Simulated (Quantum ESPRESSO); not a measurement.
# Bands by layer and vacuum level of bilayer H-MoS2, part 6 of 10

Aim: the bands that angle-resolved photoemission would see on bilayer H-MoS2, and the vacuum level.

What experiments report for this system:
- Band energy, shift of valence band maximum towards Fermi level from monolayer to bilayer: 0.15 eV (spatially resolved valence-band photoemission (XPEEM); APCVD-grown islands on graphite; 20 K; Difference between two island locations on HOPG, from angle-integrated spectra relative to Fermi level; measurement temperature not shown in the passage). “Inter-Layer Coupling Induced Valence Band Edge Shift in Mono- to Few-Layer MoS2”, 2017, pmc:5233980.
- Band energy, upper valence subband at Gamma (VB maximum), binding energy against Fermi level (approximate): 1.3 eV (ARPES; MBE-grown, nominal 1.4 ML, bilayer growth on graphene/Ir(111); 20 K; Mixed-thickness sample (1.4 ML total coverage); relative to the substrate-dependent Fermi level). “Narrow photoluminescence peak of epitaxial MoS2 on graphene/Ir(111)”, 2018, arxiv:1809.01886.
- Band energy, splitting of the two upper valence bands at Gamma (interlayer coupling of S pz): 720 meV (static ARPES, 80 eV photons; epitaxial bilayer on Ag(111); 70 K; Bilayer supported on metallic Ag(111), not freestanding). “Momentum-resolved linear dichroism in bilayer MoS2”, 2019, arxiv:1910.01848.

Quantum ESPRESSO 7.5; DFT, PBE, plane waves, ultrasoft GBRV pseudopotentials, scalar-relativistic.

So far. Step 2 (The crystal that the slab is cut from: self-consistent …): At this level the gap is 0.89 eV on the k-mesh of the self-consistent run, which can miss the band edges.

### 8. Projected DOS and spectra

projwfc.x splits the states by atom and shell, which the spectra need, since each shell has its own cross section.

File projwfc.in:

```
&projwfc
  prefix = 'pes'
  outdir = './tmp'
  filpdos = 'pes'
  ngauss = 0
  degauss = 0.00882
  DeltaE = 0.05
  Emin = -26.55
  Emax = 15.45
/
```

Launch:

```console
$ OMP_NUM_THREADS=1 mpirun -n 4 projwfc.x -in projwfc.in > projwfc.out
```

What it wrote:

```text
[banner, memory and clock lines left out]
Program PROJWFC v.7.5 starts

          URL

     ./tmp/pes.save/

     IMPORTANT: XC functional enforced from input :
     Exchange-correlation= PBE
                           (   1   4   3   4   0   0   0)
     Any further DFT definition will be discarded
     Please, verify this is what you really want

     negative rho (up, down):  2.886E-03 0.000E+00

     Gaussian broadening (read from input): ngauss,degauss=   0    0.008820

     Calling projwave ....
     one sub-group per band group will be used

     linear algebra parallelized on   4 procs

  Problem Sizes
  natomwfc =           42
  nx       =           21
  nbnd     =           34
  nkstot   =           19
  npwx     =         1562
  nkb      =          108

     Atomic states used for projection
     (read from pseudopotential files):

     state #   1: atom   1 (S  ), wfc  1 (l=0 m= 1)
     state #   2: atom   1 (S  ), wfc  2 (l=1 m= 1)
     state #   3: atom   1 (S  ), wfc  2 (l=1 m= 2)
     state #   4: atom   1 (S  ), wfc  2 (l=1 m= 3)
     state #   5: atom   2 (Mo ), wfc  1 (l=0 m= 1)
     state #   6: atom   2 (Mo ), wfc  2 (l=1 m= 1)
     state #   7: atom   2 (Mo ), wfc  2 (l=1 m= 2)
     state #   8: atom   2 (Mo ), wfc  2 (l=1 m= 3)
     state #   9: atom   2 (Mo ), wfc  3 (l=2 m= 1)
     state #  10: atom   2 (Mo ), wfc  3 (l=2 m= 2)
     state #  11: atom   2 (Mo ), wfc  3 (l=2 m= 3)
     state #  12: atom   2 (Mo ), wfc  3 (l=2 m= 4)
     state #  13: atom   2 (Mo ), wfc  3 (l=2 m= 5)
     state #  14: atom   2 (Mo ), wfc  4 (l=0 m= 1)
     state #  15: atom   2 (Mo ), wfc  5 (l=1 m= 1)
     state #  16: atom   2 (Mo ), wfc  5 (l=1 m= 2)
     state #  17: atom   2 (Mo ), wfc  5 (l=1 m= 3)
     state #  18: atom   3 (S  ), wfc  1 (l=0 m= 1)
     state #  19: atom   3 (S  ), wfc  2 (l=1 m= 1)
     state #  20: atom   3 (S  ), wfc  2 (l=1 m= 2)
     state #  21: atom   3 (S  ), wfc  2 (l=1 m= 3)
     state #  22: atom   4 (S  ), wfc  1 (l=0 m= 1)
     state #  23: atom   4 (S  ), wfc  2 (l=1 m= 1)
     state #  24: atom   4 (S  ), wfc  2 (l=1 m= 2)
     state #  25: atom   4 (S  ), wfc  2 (l=1 m= 3)
     state #  26: atom   5 (Mo ), wfc  1 (l=0 m= 1)
     state #  27: atom   5 (Mo ), wfc  2 (l=1 m= 1)
     state #  28: atom   5 (Mo ), wfc  2 (l=1 m= 2)
     state #  29: atom   5 (Mo ), wfc  2 (l=1 m= 3)
     state #  30: atom   5 (Mo ), wfc  3 (l=2 m= 1)
     state #  31: atom   5 (Mo ), wfc  3 (l=2 m= 2)
     state #  32: atom   5 (Mo ), wfc  3 (l=2 m= 3)
     state #  33: atom   5 (Mo ), wfc  3 (l=2 m= 4)
     state #  34: atom   5 (Mo ), wfc  3 (l=2 m= 5)
     state #  35: atom   5 (Mo ), wfc  4 (l=0 m= 1)
     state #  36: atom   5 (Mo ), wfc  5 (l=1 m= 1)
     state #  37: atom   5 (Mo ), wfc  5 (l=1 m= 2)
     state #  38: atom   5 (Mo ), wfc  5 (l=1 m= 3)
     state #  39: atom   6 (S  ), wfc  1 (l=0 m= 1)
     state #  40: atom   6 (S  ), wfc  2 (l=1 m= 1)
     state #  41: atom   6 (S  ), wfc  2 (l=1 m= 2)
     state #  42: atom   6 (S  ), wfc  2 (l=1 m= 3)

 k =   0.0000000000  0.0000000000  0.0000000000
==== e(   1) =   -58.45590 eV ====
     psi = 0.480*[#   5]+0.480*[#  26]+0.007*[#  14]+0.007*[#  35]+0.005*[#  19]
          +0.005*[#  23]+0.005*[#   2]+0.005*[#  40]
    |psi|^2 = 1.000
==== e(   2) =   -58.45590 eV ====
     psi = 0.481*[#   5]+0.481*[#  26]+0.008*[#  14]+0.008*[#  35]+0.005*[#   2]
          +0.005*[#  40]+0.005*[#  19]+0.005*[#  23]
    |psi|^2 = 1.000
==== e(   3) =   -32.60932 eV ====
     psi = 0.487*[#   6]+0.487*[#  27]+0.005*[#  15]+0.005*[#  36]+0.002*[#   1]
          +0.002*[#   2]+0.002*[#  18]+0.002*[#  19]+0.002*[#  22]+0.002*[#  23]
          +0.002*[#  39]+0.002*[#  40]
    |psi|^2 = 1.000
==== e(   4) =   -32.60928 eV ====
     psi = 0.487*[#   6]+0.487*[#  27]+0.005*[#  15]+0.005*[#  36]+0.002*[#   2]
          +0.002*[#  18]+0.002*[#  22]+0.002*[#   1]+0.002*[#  19]+0.002*[#  23]
          +0.002*[#  39]+0.002*[#  40]
    |psi|^2 = 1.000
==== e(   5) =   -32.36822 eV ====
     psi = 0.243*[#   7]+0.243*[#   8]+0.243*[#  28]+0.243*[#  29]+0.006*[#  16]
          +0.006*[#  17]+0.006*[#  37]+0.006*[#  38]
    |psi|^2 = 1.000
==== e(   6) =   -32.36822 eV ====
     psi = 0.243*[#   7]+0.243*[#   8]+0.243*[#  28]+0.243*[#  29]+0.006*[#  16]
          +0.006*[#  17]+0.006*[#  37]+0.006*[#  38]
    |psi|^2 = 1.000
==== e(   7) =   -32.36822 eV ====
     psi = 0.243*[#   7]+0.243*[#   8]+0.243*[#  28]+0.243*[#  29]+0.007*[#  16]
          +0.007*[#  17]+0.007*[#  37]+0.007*[#  38]
    |psi|^2 = 1.000
==== e(   8) =   -32.36822 eV ====
     psi = 0.243*[#   7]+0.243*[#   8]+0.243*[#  28]+0.243*[#  29]+0.007*[#  16]
          +0.007*[#  17]+0.007*[#  37]+0.007*[#  38]
    |psi|^2 = 1.000
==== e(   9) =   -11.87134 eV ====
     psi = 0.202*[#  14]+0.202*[#  35]+0.159*[#  18]+0.159*[#  22]+0.122*[#   1]
          +0.122*[#  39]+0.009*[#   5]+0.009*[#  26]+0.004*[#  15]+0.004*[#  36]
          +0.003*[#   2]+0.003*[#  40]+0.001*[#   9]
    |psi|^2 = 0.999
==== e(  10) =   -11.72968 eV ====
     psi = 0.196*[#  14]+0.196*[#  35]+0.152*[#   1]+0.152*[#  39]+0.129*[#  18]
          +0.129*[#  22]+0.009*[#   5]+0.009*[#  26]+0.006*[#  19]+0.006*[#  23]
          +0.003*[#   2]+0.003*[#  40]+0.003*[#  15]+0.003*[#  36]
    |psi|^2 = 0.999
==== e(  11) =   -10.59152 eV ====
     psi = 0.213*[#  15]+0.213*[#  36]+0.164*[#   1]+0.164*[#  39]+0.111*[#  18]
          +0.111*[#  22]+0.009*[#   6]+0.009*[#  27]+0.002*[#  14]+0.002*[#  35]

    |psi|^2 = 0.999
==== e(  12) =   -10.37141 eV ====
     psi = 0.196*[#  15]+0.196*[#  36]+0.164*[#  18]+0.164*[#  22]+0.127*[#   1]
          +0.127*[#  39]+0.010*[#   6]+0.010*[#  27]+0.001*[#  14]+0.001*[#  35]

    |psi|^2 = 0.999
==== e(  13) =    -3.59623 eV ====
     psi = 0.191*[#  19]+0.191*[#  23]+0.132*[#   9]+0.132*[#  30]+0.112*[#   2]
          +0.112*[#  40]+0.021*[#   1]+0.021*[#  39]+0.019*[#  14]+0.019*[#  35]
          +0.010*[#   5]+0.010*[#  26]+0.009*[#  18]+0.009*[#  22]
    |psi|^2 = 0.988
==== e(  14) =    -3.06990 eV ====
     psi = 0.168*[#   9]+0.168*[#  30]+0.159*[#   2]+0.159*[#  40]+0.094*[#  19]
          +0.094*[#  23]+0.026*[#  18]+0.026*[#  22]+0.020*[#  14]+0.020*[#  35]
          +0.016*[#   1]+0.016*[#  39]+0.009*[#   5]+0.009*[#  26]
    |psi|^2 = 0.986
==== e(  15) =    -0.18461 eV ====
     psi = 0.166*[#  12]+0.166*[#  13]+0.166*[#  33]+0.166*[#  34]+0.041*[#  20]
          +0.041*[#  21]+0.041*[#  24]+0.041*[#  25]+0.039*[#   3]+0.039*[#   4]
          +0.039*[#  41]+0.039*[#  42]
    |psi|^2 = 0.989
==== e(  16) =    -0.18461 eV ====
     psi = 0.166*[#  12]+0.166*[#  13]+0.166*[#  33]+0.166*[#  34]+0.041*[#  20]
          +0.041*[#  21]+0.041*[#  24]+0.041*[#  25]+0.039*[#   3]+0.039*[#   4]
[...]
+0.052*[#   4]+0.052*[#  41]+0.052*[#  42]+0.052*[#  20]+0.052*[#  21]
          +0.052*[#  24]+0.052*[#  25]
[...]
+0.052*[#  24]+0.052*[#  25]
[...]
+0.001*[#  22]+0.001*[#  35]
[...]
+0.002*[#  15]+0.002*[#  36]+0.001*[#   5]+0.001*[#  26]
[...]
+0.002*[#  34]
[...]
+0.002*[#  34]
[...]
+0.062*[#  24]+0.062*[#  25]
[...]
+0.062*[#  24]+0.062*[#  25]
[...]
+0.004*[#  38]
[...]
+0.004*[#  38]
[...]
k =   0.0000000000  0.0962250449  0.0000000000
[...]
+0.003*[#  14]+0.003*[#  35]
[...]
+0.003*[#  14]+0.003*[#  35]
[...]
+0.006*[#  17]+0.006*[#  37]+0.006*[#  38]
[...]
+0.006*[#  17]+0.006*[#  37]+0.006*[#  38]
[...]
+0.002*[#  40]+0.001*[#   9]+0.001*[#  30]
[...]
+0.003*[#  40]+0.002*[#  15]+0.002*[#  36]
[...]
+0.002*[#  31]+0.002*[#  32]+0.002*[#  14]+0.002*[#  35]
[...]
+0.001*[#  13]+0.001*[#  33]+0.001*[#  34]
[...]
+0.002*[#  13]+0.002*[#  33]+0.002*[#  34]
[...]
+0.001*[#  16]+0.001*[#  17]+0.001*[#  37]+0.001*[#  38]
[...]
+0.001*[#  16]+0.001*[#  17]+0.001*[#  37]+0.001*[#  38]
[...]
+0.001*[#  13]+0.001*[#  33]+0.001*[#  34]
[...]
+0.002*[#  38]
[...]
+0.002*[#  38]
[...]
+0.001*[#  38]
[...]
+0.003*[#  34]
[...]
+0.001*[#  17]+0.001*[#  37]+0.001*[#  38]
[...]
+0.009*[#  34]
[...]
+0.013*[#  42]
[...]
k =   0.0000000000  0.1924500899  0.0000000000
[...]
+0.004*[#  35]
[...]
+0.005*[#  35]
[...]
+0.005*[#  17]+0.005*[#  37]+0.005*[#  38]
[...]
+0.007*[#   6]+0.007*[#  27]+0.001*[#  14]+0.001*[#  35]
[...]
+0.001*[#  29]
[...]
+0.001*[#  29]
[...]
+0.001*[#  30]
[...]
+0.001*[#  10]+0.001*[#  11]+0.001*[#  31]+0.001*[#  32]
[...]
+0.002*[#  18]+0.002*[#  22]+0.001*[#   1]+0.001*[#  39]
[...]
+0.006*[#  38]
[...]
+0.006*[#  19]+0.006*[#  23]+0.001*[#   9]+0.001*[#  30]
[...]
k =   0.0000000000  0.2886751348  0.0000000000
[...]
+0.001*[#  21]+0.001*[#  24]+0.001*[#  25]+0.001*[#  40]
[...]
+0.002*[#   3]+0.002*[#   4]+0.002*[#  41]+0.002*[#  42]
[...]
+0.002*[#  16]+0.002*[#  17]+0.002*[#  37]+0.002*[#  38]
[...]
+0.013*[#  24]+0.013*[#  25]+0.002*[#   9]+0.002*[#  30]
[...]
k =   0.0000000000  0.3849001797  0.0000000000
[...]
+0.002*[#  16]+0.002*[#  17]+0.002*[#  37]+0.002*[#  38]
[...]
k =   0.0000000000  0.4811252246  0.0000000000
[...]
k =   0.0000000000 -0.5773502696  0.0000000000
[...]
k =   0.0833333333  0.1443375672  0.0000000000
[...]
+0.001*[#  15]+0.001*[#  36]
[...]
+0.001*[#  15]+0.001*[#  36]
[...]
+0.003*[#  34]+0.001*[#  14]+0.001*[#  35]
[...]
+0.06
[... cut ...]
  13]+0.034*[#  33]+0.034*[#  34]
[...]
+0.001*[#  23]
[...]
+0.002*[#  37]+0.002*[#  38]+0.001*[#   5]+0.001*[#  26]
[...]
+0.003*[#   9]+0.003*[#  30]+0.002*[#  14]+0.002*[#  35]
[...]
+0.005*[#   9]+0.005*[#  30]+0.002*[#  14]+0.002*[#  35]
[...]
+0.001*[#   7]+0.001*[#   8]+0.001*[#  28]+0.001*[#  29]
[...]
+0.002*[#  30]
[...]
+0.002*[#  30]
[...]
+0.005*[#   1]+0.005*[#  39]
[...]
+0.002*[#  38]
[...]
+0.003*[#  35]+0.001*[#   1]+0.001*[#  39]
[...]
+0.006*[#  35]+0.004*[#  15]+0.004*[#  36]
[...]
+0.002*[#  13]+0.002*[#  33]+0.002*[#  34]
[...]
+0.004*[#  40]+0.001*[#  15]+0.001*[#  36]
[...]
+0.002*[#   9]+0.002*[#  30]
[...]
k =   0.1666666667  0.3849001794  0.0000000000
[...]
+0.001*[#  42]+0.001*[#   2]
[...]
+0.002*[#  16]+0.002*[#  17]+0.002*[#  37]+0.002*[#  38]
[...]
+0.002*[#  16]+0.002*[#  17]+0.002*[#  37]+0.002*[#  38]
[...]
+0.003*[#  17]+0.003*[#  37]+0.003*[#  38]
[...]
+0.003*[#  17]+0.003*[#  37]+0.003*[#  38]
[...]
+0.001*[#  42]
[...]
+0.001*[#  36]
[...]
+0.001*[#  24]+0.001*[#  25]+0.001*[#  37]+0.001*[#  38]
[...]
+0.001*[#  41]+0.001*[#  42]
[...]
+0.001*[#   8]
[...]
+0.001*[#  27]
    |psi|^2 = 0.992
==== e(  16) =    -2.01702 eV ====
     psi = 0.084*[#  10]+0.084*[#  11]+0.084*[#  20]+0.084*[#  21]+0.084*[#  24]
[...]
+0.003*[#   1]+0.003*[#  39]+0.001*[#   6]+0.001*[#  27]
    |psi|^2 = 0.992
==== e(  17) =    -1.49504 eV ====
     psi = 0.159*[#  19]+0.159*[#  23]+0.056*[#   2]+0.056*[#  40]+0.028*[#  14]
[...]
|psi|^2 = 0.990
==== e(  18) =    -1.28881 eV ====
     psi = 0.151*[#   2]+0.151*[#  40]+0.077*[#  19]+0.077*[#  23]+0.032*[#   1]
[...]
|psi|^2 = 0.990
==== e(  19) =    -1.05207 eV ====
     psi = 0.133*[#   2]+0.133*[#  40]+0.072*[#  10]+0.072*[#  11]+0.072*[#  31]
[...]
+0.001*[#  37]+0.001*[#  38]
    |psi|^2 = 0.992
==== e(  20) =    -0.74163 eV ====
     psi = 0.079*[#  19]+0.079*[#  23]+0.074*[#  10]+0.074*[#  11]+0.074*[#  31]
[...]
+0.003*[#  34]+0.002*[#  14]+0.002*[#  35]
    |psi|^2 = 0.991
==== e(  21) =     0.11830 eV ====
     psi = 0.085*[#   9]+0.085*[#  30]+0.077*[#   3]+0.077*[#   4]+0.077*[#  41]
[...]
+0.020*[#  17]+0.020*[#  37]+0.020*[#  38]+0.009*[#  19]+0.009*[#  23]
          +0.007*[#  14]+0.007*[#  35]+0.002*[#   2]+0.001*[#   7]+0.001*[#   8]
          +0.001*[#  18]+0.001*[#  22]+0.001*[#  28]+0.001*[#  29]+0.002*[#  40]

    |psi|^2 = 0.990
==== e(  22) =     0.17805 eV ====
     psi = 0.090*[#   9]+0.090*[#  30]+0.075*[#  20]+0.075*[#  21]+0.075*[#  24]
          +0.075*[#  25]+0.067*[#   3]+0.067*[#   4]+0.067*[#  41]+0.067*[#  42]
          +0.025*[#  12]+0.025*[#  13]+0.025*[#  33]+0.025*[#  34]+0.021*[#  16]
          +0.021*[#  17]+0.021*[#  37]+0.021*[#  38]+0.011*[#   2]+0.011*[#  40]
          +0.008*[#  14]+0.008*[#  35]+0.002*[#  19]+0.002*[#  23]+0.002*[#   1]
          +0.002*[#  39]+0.001*[#   7]+0.001*[#   8]+0.001*[#  18]+0.001*[#  22]
          +0.001*[#  28]+0.001*[#  29]
    |psi|^2 = 0.990
==== e(  23) =     0.98344 eV ====
     psi = 0.130*[#  19]+0.130*[#  23]+0.127*[#   2]+0.127*[#  40]+0.047*[#   3]
          +0.047*[#   4]+0.047*[#  41]+0.047*[#  42]+0.031*[#  20]+0.03
```

Elapsed: 1.3 s, on 4 MPI ranks of AMD EPYC 9R45, shared host; 4.4 s of CPU time.

Numbers from this step:

```
gap from the DOS mesh                          : 1.298 eV
share of occupied states in no projected shell : 0.0076 of the occupied states in the window
```

The DOS has structure finer than the step of the table below, so its rows give means over 0.5 eV, whole bins alone (the curve runs from -16.5 to 2.25 eV). Peaks (eV: height): total -12.55: 9.88, -4.15: 7.83, -3.55: 9.31, 1.95: 9.39; S 3p -5.75: 4.24, -4.25: 4.42, -3.55: 5.37, -2.25: 4.95; Mo 4d -5.75: 2.27, -3.55: 3.3, -1.15: 3.8, 1.95: 6.23; S 3s -12.55: 7.46; Mo 5p -13.05: 1.33, -12.65: 1.25, -4.15: 0.329, -3.55: 0.359.

The DOS by E, zero at the valence-band maximum; means over each step; values in states/eV/cell:

```tsv
E (eV)	total	S 3p	Mo 4d	S 3s	Mo 5p	Mo 5s
-15.5	0	0	0	0	0	0
-15.0	0.0189	1.8e-4	5.7e-5	0.0105	8.6e-4	0.00734
-14.5	0.736	0.0128	0.00454	0.398	0.0898	0.231
-14.0	1.13	0.0256	0.0178	0.608	0.249	0.226
-13.5	1.79	0.0340	0.0505	1.03	0.507	0.167
-13.0	4.95	0.0738	0.324	3.25	1.16	0.138
-12.5	7.25	0.0865	0.925	5.46	0.717	0.0642
-12.0	0.125	9.8e-4	0.0192	0.0988	0.00515	1.4e-4
-11.5	0	0	0	0	0	0
-11.0	0	0	0	0	0	0
-10.5	0	0	0	0	0	0
-10.0	0	0	0	0	0	0
-9.5	0	0	0	0	0	0
-9.0	0	0	0	0	0	0
-8.5	0	0	0	0	0	0
-8.0	0	0	0	0	0	0
-7.5	0	0	0	0	0	0
-7.0	2.4e-5	1.5e-5	0	0	0	1.8e-6
-6.5	0.510	0.320	0.103	0.0141	0.0265	0.0409
-6.0	4.03	2.44	1.09	0.0717	0.170	0.218
-5.5	6.08	3.68	1.86	0.109	0.221	0.163
-5.0	2.22	1.43	0.595	0.0602	0.100	0.0229
-4.5	4.90	2.87	1.29	0.338	0.210	0.145
-4.0	5.46	3.14	1.50	0.354	0.241	0.182
-3.5	6.59	3.81	2.31	0.115	0.269	0.0394
-3.0	3.35	1.80	1.34	0.0415	0.119	0.0186
-2.5	5.66	3.48	1.78	0.154	0.182	0.0244
-2.0	5.90	4.22	1.22	0.154	0.239	0.0214
-1.5	4.41	2.87	1.27	0.0708	0.134	0.00957
-1.0	5.18	1.73	3.10	0.0660	0.173	0.0275
-0.5	1.52	0.427	1.01	0.0183	0.0334	0.00933
0.0	0.184	0.0705	0.101	0.00729	0.00201	9.4e-4
0.5	1.3e-4	5.1e-5	7.2e-5	0	0	4.6e-7
1.0	0.0885	0.0295	0.0524	0.00168	2.8e-4	0.00130
1.5	3.30	0.981	2.11	0.0441	0.0187	0.0388
```

Sums over each group's atoms; a table of it gives point samples, which can step over narrow peaks. DOS of the group against E, zero at the valence-band maximum; 7 of 12 lines; values in states/eV:

```tsv
E (eV)	other layers: S 3p	layer 2: Mo 4d	other layers: Mo 4d	layer 1: S 3p	layer 3: S 3p	other layers: S 3s	layer 1: S 3s
-16	0	0	0	0	0	0	0
-15	7.9e-6	0	0	5.2e-6	2.7e-6	4.9e-4	2.1e-4
-14	0.0131	0.00956	0.00956	0.00627	0.00684	0.313	0.144
-13	0.0397	0.151	0.151	0.0200	0.0197	1.67	0.828
-12	5.1e-6	1.2e-4	1.2e-4	3.3e-6	1.8e-6	6.1e-4	3.9e-4
-11	0	0	0	0	0	0	0
-10	0	0	0	0	0	0	0
-9	0	0	0	0	0	0	0
-8	0	0	0	0	0	0	0
-7	0	0	0	0	0	0	0
-6	1.13	0.469	0.469	0.486	0.641	0.0344	0.0203
-5	0.696	0.264	0.264	0.350	0.345	0.0275	0.0125
-4	1.17	0.550	0.550	0.622	0.553	0.141	0.0721
-3	0.848	0.726	0.726	0.418	0.429	0.0168	0.00620
-2	2.10	0.631	0.631	1.09	1.01	0.0732	0.0388
-1	0.789	1.56	1.56	0.391	0.398	0.0333	0.0142
0	0.0382	0.0536	0.0536	0.00355	0.0347	0.00395	6.3e-4
1	0.00160	0.00267	0.00267	7.0e-4	9.0e-4	9.4e-5	8.7e-6
2	1.35	2.82	2.82	0.763	0.590	0.0607	0.0376
```

This run's widths, added to any smearing of the DOS itself: Gaussian 0.35 eV, Lorentzian 0.05 eV plus 0.03 an eV of depth. The intensity by binding energy, zero at the valence-band maximum; values in % of the maximum within 13 eV:

```tsv
binding energy (eV)	21.2 eV	40.8 eV	1486.7 eV	5950 eV
-1	0.662	0.647	0.567	0.238
0	5.53	5.49	4.24	1.54
1	94.6	95.5	68.3	22.5
2	63.2	54.2	52.8	19.4
3	55.3	52.1	42.3	14.5
4	65.0	60.4	57.1	25.0
5	35.2	31.8	29.2	11.3
6	43.2	38.8	35.5	14.1
7	2.35	2.22	2.25	1.08
8	0.786	0.868	1.08	0.691
9	0.426	0.637	1.04	0.836
10	0.273	0.720	1.51	1.39
11	0.192	1.41	3.45	3.38
12	-	10.2	25.8	25.5
13	-	25.5	73.8	75.5
14	-	5.34	18.9	20.7
15	-	1.25	4.28	4.70
16	-	0.449	1.29	1.33
```

Maxima picked by a test of local sharpness, so broad peaks and shoulders can be missing; peaks within 0.45 eV of a curve's cut are left out. Valence peaks, by row:

```tsv
photon energy (eV)	binding energy (eV)	height (% of the maximum within 13 eV)	main shell	its share (%)
21.2	5.578	67.49	Mo 4d	68.84
21.2	4.228	67.79	Mo 4d	66.98
21.2	3.578	86.38	Mo 4d	72.19
21.2	2.328	77.29	Mo 4d	65.76
21.2	1.128	100	Mo 4d	85.68
40.8	12.63	38.01	S 3s	52.16
40.8	5.578	61.43	Mo 4d	81.19
40.8	4.228	62.92	Mo 4d	77.46
40.8	3.578	80.4	Mo 4d	83.24
40.8	2.378	69.38	Mo 4d	79.57
40.8	1.128	100	Mo 4d	91.93
1487	12.63	100	S 3s	86.8
1487	5.578	54.05	Mo 4d	57.79
1487	4.228	62.19	Mo 4d	49.07
1487	3.578	67.88	Mo 4d	61.74
1487	2.278	62.96	Mo 4d	53.01
1487	1.128	72.88	Mo 4d	79
5950	12.63	100	S 3s	94.12
5950	5.628	20.31	Mo 4d	46.56
5950	4.228	29.04	S 3s	36.81
5950	3.628	24.39	Mo 4d	51.11
5950	2.278	23.09	Mo 4d	43.74
5950	1.128	24.16	Mo 4d	72.11
```

(Part 6 of 10 ends here.)

[Logs are printed without paths, hosts, clocks, repeated set-up lines and the standing remarks that a program may print on its own settings, such as how far it seeks lower states.]

[Hosts, paths, dates, database ids (printed as entryN), source tags and the programs' standing remarks are cut or masked in the printed files.]

[Maps of the electrostatic potential energy from the unnamed code leave out the sawtooth potential of an applied field or a dipole correction, so their vacuum need not be flat; work functions include it.]
